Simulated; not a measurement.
# Magnetic state of EuSe from several starts

Does EuSe prefer parallel or opposed moments?

Program: an electronic-structure code. Level of theory: PBEsol with U = 6 eV on Eu f; plane-wave spin-polarised DFT, collinear, default PAW files, self-consistent single point. Results are calculated unless marked as measured.

## Step 1: Set-up

The structure is cubic, space group Fm-3m (No. 225). The conventional cell has a = 6.191 Å, b = 6.191 Å, c = 6.191 Å, α = 90.00°, β = 90.00°, γ = 90.00°. Eu has 6 Se at 3.10 Å nearest. Nearest to Se lie 6 Eu at 3.10 Å. Farther neighbours and most contacts between anions are not listed.

## Step 2: Run 1 (ferro +)

The first start has every moment pointing the same way.

Input file input.yaml:

```yaml
crystal:
  lattice:
    - [0.0, 3.0955, 3.0955]
    - [3.0955, 0.0, 3.0955]
    - [3.0955, 3.0955, 0.0]
  atoms:
    - { symbol: Eu, position: [0.0, 0.0, 0.0], spin: 7.0 }
    - { symbol: Se, position: [0.5, 0.5, 0.5] }
magnetization:
  spin_polarized: true
kpoints:
  mp_grid: { grid: [8, 8, 8] }
hamiltonian:
  xc: pbesol
  hubbard:
    sites: [{ species: Eu, l: f, u_eff: 6.0 }]
    projectors: ortho-atomic
scf:
  occupations: { method: fermi_dirac, width: 0.05 }
checkpoint:
  write: ground.run
  compress: false
  write_wavefunctions: false
  write_every: 100000
```

Started as:

```console
$ dft run input.yaml --threads 4 --pin off --max-ram 8192MiB --backend cpu --events-out ev --progress --plain --runs-dir out
```

The runs that follow: order 2, typed as antiferro q=(0,1/2,1/2) +−; start 3: antiferro q=(0,0,1/2) +−; the states side by side; do the couplings give these energies?. Settings of the main run: cutoff 420 eV, 8×8×8 k-mesh, Fermi-Dirac occupations, smearing width 0.05 eV, start orbitals atoms, PAW set soft 2.

**Question.** What will these runs give for the largest site moment in that state, net moment a cell in that state and next state?

The site moments add up to 6.84 μB, near the cell's 7.00 μB; the rest lies between the atoms. Of the runs that finished, the ferromagnetic state from the start «ferro +» lies lowest, with moments up to 6.90 μB, 1.3 meV a magnetic atom below the next, an antiferromagnetic state. The two lowest states lie so close that the mesh, the functional or spin–orbit coupling could swap them.

```
lowest state found                : ferromagnetic (started as ferro +)
largest site moment in that state : 6.90 μB
net moment a cell in that state   : 7 μB
next state                        : antiferromagnetic, 1.30 meV a magnetic atom higher
```

The moments on Eu change by no more than 1 % between the orders, so they keep their size. The couplings rank the orders as the self-consistent runs do; the largest miss is 0.468 meV, on an order at 1.30 meV.

Measured cost of this study's runs, whether or not they are used above (PBEsol+U, spin-polarised, EuSe, cutoff 420 eV), all on 4 threads of Intel Xeon Platinum 8488C (Sapphire Rapids), shared host:

| run | atoms | k-mesh | wall time |
| --- | --- | --- | --- |
| SCF | 2 | 8×8×8 | 3.5 s |
| SCF | 4 | 8×4×8 | 13 s |
| SCF | 4 | 8×8×4 | 11 s |
| SCF, exchange couplings and bands, from a saved state | 2 | 8×8×8 | 62 s |

Each time is that of one step. Some steps read the files of earlier runs, which need not all be listed here.

[Logs and program files are shortened in this print: banners, set-up blocks, solver, clock and traceback lines can be left out without a mark of their own.]

[Logs are printed without paths, hosts, clocks, repeated set-up lines and the standing remarks that a program may print on its own settings, such as how far it seeks lower states.]

[Hosts, paths, dates, database ids (printed as entryN), source tags and the programs' standing remarks are cut or masked in the printed files.]

[Where a cell is said to come from a database of computed structures, the database is the Materials Project.]
